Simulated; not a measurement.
# The hydrogen on a lattice site H_Br in Li6MgBr8 (Fm-3m) at charge −1, part 3 of 3

Aim: the structure, spin and electronic states of H_Br in Li6MgBr8 (Fm-3m) with charge −1. The model is a cell of 60 host atoms with 1 Br taken out and 1 H put in.

Plane-wave PAW DFT, PBEsol; relaxation and single points of a defect supercell at fixed charge in a uniform background.

So far. Step 3 (Single point): Under PBEsol at the first k-point of a 2×2×2 shifted mesh, the highest filled state is spin up, spread over 13 of 60 atoms, and the lowest empty one, 0.47 eV above it, is spin down, spread over 39 of 60 atoms.

**4. One more run at this charge**

Level of this step: plane-wave DFT, RPBE; single point of a charged defect supercell on the structure relaxed with PBEsol, settings changed.

The same structure is run with another model, to see what that does to the forces and levels; the change is named below.

Input file qm1_M1.try0/input.yaml:

```yaml
crystal:
  lattice:
    - [10.84714592, 0.0, 0.0]
    - [0.0, 10.84714592, 0.0]
    - [0.0, 0.0, 10.84714592]
  atoms:
    - { symbol: Li, position: [0.25131632, -0.00037207, 0.24862324] }
    - { symbol: Li, position: [0.25583918, 0.48884269, 0.74126948] }
[... 4 atom lines left out ...]
    - { symbol: Li, position: [0.48897879, 0.25550753, 0.74143305] }
[... 4 atom lines left out ...]
    - { symbol: Li, position: [0.50185159, 0.6964423, 0.7607642] }
[... 3 atom lines left out ...]
    - { symbol: Li, position: [0.69725667, 0.50183173, 0.76101145] }
[... 11 atom lines left out ...]
    - { symbol: Mg, position: [0.50994463, 0.50978747, -0.01552802] }
[... 1 atom line left out ...]
    - { symbol: Br, position: [0.25480394, 0.74722065, 0.74964578] }
    - { symbol: Br, position: [0.74722935, 0.2549026, 0.74963431] }
[... 4 atom lines left out ...]
    - { symbol: Br, position: [0.74920729, 0.74908631, 0.7505732] }
[... 5 atom lines left out ...]
    - { symbol: Br, position: [0.26218336, 0.50241353, -0.00701499] }
[... 1 atom line left out ...]
    - { symbol: Br, position: [0.75296226, 0.50068613, 0.50123252] }
[... 7 atom lines left out ...]
    - { symbol: H, position: [0.54951928, 0.5491956, 0.82495881] }
[... 6 atom lines left out ...]
    - { symbol: Br, position: [0.50247226, 0.26213547, -0.00686501] }
    - { symbol: Br, position: [0.50067493, 0.75300379, 0.50116648] }
  host:
    repeats: [1, 1, 1]
    atoms:
      - { symbol: Li, position: [0.25, 0.0, 0.25] }
      - { symbol: Li, position: [0.25, 0.5, 0.75] }
      # ... 58 more atoms of the perfect host
total_charge: -1
basis:
  ecutwfc: "800 eV"
  xc_grid: 2
hamiltonian:
  xc: rpbe
kpoints:
  mp_grid: { grid: [1, 1, 1], shift: [0.25, 0.25, 0.25] }
magnetization:
  spin_polarized: true
  initial_magnetization: 1
  spin_locking: { lock_magnetization: hard }
scf:
  occupations: { method: fixed }
  initial_density: { chi_scale: 0.1 }
  max_iter: 80
output:
  forces: true
  eigenvalues: true
  charged_corrections:
    epsilon: 3.52
    static_epsilon: 11.03
    defect_position: [0.5, 0.5, 0.755052]
```

Command:

```bash
dft run input.yaml --threads 4 --pin off --max-ram 7536MiB --backend cpu --events-out ev --progress --plain --runs-dir out
```

Numbers of over 12 decimals in the logs are rounded to 6 here.

What it wrote:

```text
[...]
Crystal: 60 atoms, lattice volume = 1276.281 Å³
Basis set: ecut = 800 eV, 65267 PW (Γ), exchange–correlation on 216×216×216 points (8 copies of the dense FFT grid, shifted against one another)
Bands: 226, of which v1, the nominal top of the filled ones, is band 166 counted from 1 (165 counted from 0)
Symmetry: 1 space group operations
[...]
k-points: 1
[...]
Starting moments: Σ|m| = 1 μB on 60 of 60 sites
[...]
SCF iter   1: F=—  HF=-99214.952591 eV  |F-HF|=—  |Δ(HF+E_count)|=         —  Δρ=1.90e-2 (↑1.79e-2 ↓1.90e-2)  dr2=2.95e1  dr2_m=4.80e-2  M=1.000 μB ∫|m|=1.007 μB  β_m=0.30  ethr=3.10e-3  ⟨swp⟩=6.0  Hψ=1520  notcnv=0  defer=116
[...]
SCF iter  10: F=-99206.148424 eV  HF=-99206.148424 eV  |F-HF|=1.88e-8  |Δ(HF+E_count)|=   3.51e-7  Δρ=4.51e-7 (↑4.34e-7 ↓4.51e-7)  dr2=1.77e-8  dr2_m=2.17e-10  M=1.000 μB ∫|m|=1.064 μB  ethr=3.02e-11  ⟨swp⟩=25.5  Hψ=4002  notcnv=0
SCF 1 converged in 10 iterations: F = -99206.148424 eV  dr2 = 1.77e-8
[...]
SCF converged after 10 iterations
[...]
Magnetization: 1.0000 μB (166.0000 up, 165.0000 down)
Absolute magnetization: 1.0660 μB (∫|ρ↑−ρ↓|, with the PAW one-centre terms)
[...]
Per-site moments (μB) at R_I (Å): [(0.000448821, 1.113258), (0.052876, 1.104741), (0.00207354, 1.096648), [... 57 left out ...]
Free energy (F): -99206.148424 eV
[...]
Internal energy: -99206.148424 eV  (E = F + TS)
E sigma→0 (E₀):  -99206.148424 eV
Fermi energy:    7.224914 (↑ 7.224914, ↓ 2.633150) eV
[...]
--- Forces (eV/Å), atoms counted from 1 ---
  atom   1  Li    -0.00130072     0.00096431    -0.00109413
  atom   2  Li     0.09525547    -0.02182013    -0.00021874
  [... 4 atoms left out ...]
  atom   7  Li    -0.02289307     0.09818384    -0.00177457
  [... 4 atoms left out ...]
  atom  12  Li    -0.01454394    -0.09315026    -0.00372875
  [... 3 atoms left out ...]
  atom  16  Li    -0.09395734    -0.01271498    -0.00121444
  [... 11 atoms left out ...]
  atom  28  Mg    -0.00884850    -0.00848894    -0.14788844
  [... 1 atom left out ...]
  atom  30  Br     0.01574023     0.00539788    -0.00265771
  atom  31  Br     0.00176185     0.01506259    -0.00035828
  [... 10 atoms left out ...]
  atom  42  Br    -0.08572744     0.00330234     0.01718252
  [... 9 atoms left out ...]
  atom  52  H      0.03975271     0.03089855    -0.00022328
  [... 6 atoms left out ...]
  atom  59  Br     0.00350934    -0.08789452     0.01327050
  [... 1 atom left out ...]
  max |Σ_I F_I| component: 3.22e-5 eV/Å
[...]
E_corr1          = +0.535018  (monopole, q²α_M/2εL)
[...]
--- Band table (eV) ---
[...]
```

Elapsed: 3.2 min, on 4 threads of Arm Neoverse V1, shared host; peak memory 6.8 GiB.

The change under test: scf.initial_density.chi_scale = 0.1, basis.ecutwfc = "800 eV" (was 420) and hamiltonian.xc = "rpbe" (was "pbesol"). Keys that steer the run, such as step limits, occupations and the start, can differ too, as the input shows.

With another functional, other potentials or another cell content the total energies don't compare. The largest force component is 0.148 eV/Å, against 0.009 at the end of the first run.

From the caveats of place-levels on the PBEsol run of this state at a 2×2×2 shifted mesh, each cut to its opening words:

- charge −1 (1 μB): a band-filling correction moves a carrier to the host's band edge, which changes its energy by -0.279 eV
- charge −1 (1 μB): its displacements don't fall off away from the defect: farther atoms stand 0.04 Å off the host's places

**5. What came out**

* charge: −1
* total moment: 1.00 μB, locked in the input
* energy gained in the first finished relaxation of this state as set up: 0.91 eV, from the randomly displaced start
* largest displacement from the ideal sites: 1.07 Å
* neighbours of H52: Li 1.82, Li 1.82, Mg 1.83, Br 3.06, Br 3.06, Br 3.17 Å
* move of H52 off its site: 1.07 Å
* highest filled state at the first k-point: spin up, spread over 13 of 60 atoms
* lowest empty state at the first k-point: 0.47 eV above it, spin down, spread over 39 of 60 atoms

In words: At charge −1 the cell relaxes by 0.91 eV from its start (a figure that depends in part on that start) in its first finished relaxation; after the last one (PBEsol) atoms stand up to 1.07 Å from the ideal sites; at the first k-point the highest filled state is spread over 13 of 60 atoms and the lowest empty one lies 0.47 eV above it. place-levels (PBEsol) holds charge −1 at 1 μB, and puts (0/−1) at 5.01 eV (with band filling) above the valence top, with a gap of 4.68 eV. The energy fell by 0.909 eV from the randomly displaced start; against the sites as typed, H52 ends farthest off, by 1.07 Å, once the mean shift is taken out. H52 ends 1.07 Å from where it was put, so the defect's name tells the start alone. Against a neutral run at the same places, place-levels reads the difference in charge as narrow (1.54 Å where it is widest against the cell, wide from 1.88 Å); the carrier so read can be that of either run. Under PBEsol at a 2×2×2 shifted mesh, the place-levels run that reads this state adds a band-filling term of -0.28 eV, which it does where it finds carriers beyond a band edge of the host. Under PBEsol the spin or a carrier reads as spread out; as far as it is, those hyperfine couplings shrink as the cell grows and aren't those of a centre alone. What this leaves open: PBEsol makes the gap too small and tends to spread out bound carriers.

[Logs are printed without paths, hosts, clocks, repeated set-up lines and the standing remarks that a program may print on its own settings, such as how far it seeks lower states.]

[Hosts, paths, dates, database ids (printed as entryN), source tags and the programs' standing remarks are cut or masked in the printed files.]

[A defect's name tells the site on which it was built; relaxed atoms can leave that site.]

[For some hosts the program warned that the k-mesh of the response run may be too coarse for force constants and the static dielectric constant; such warnings are not shown here.]
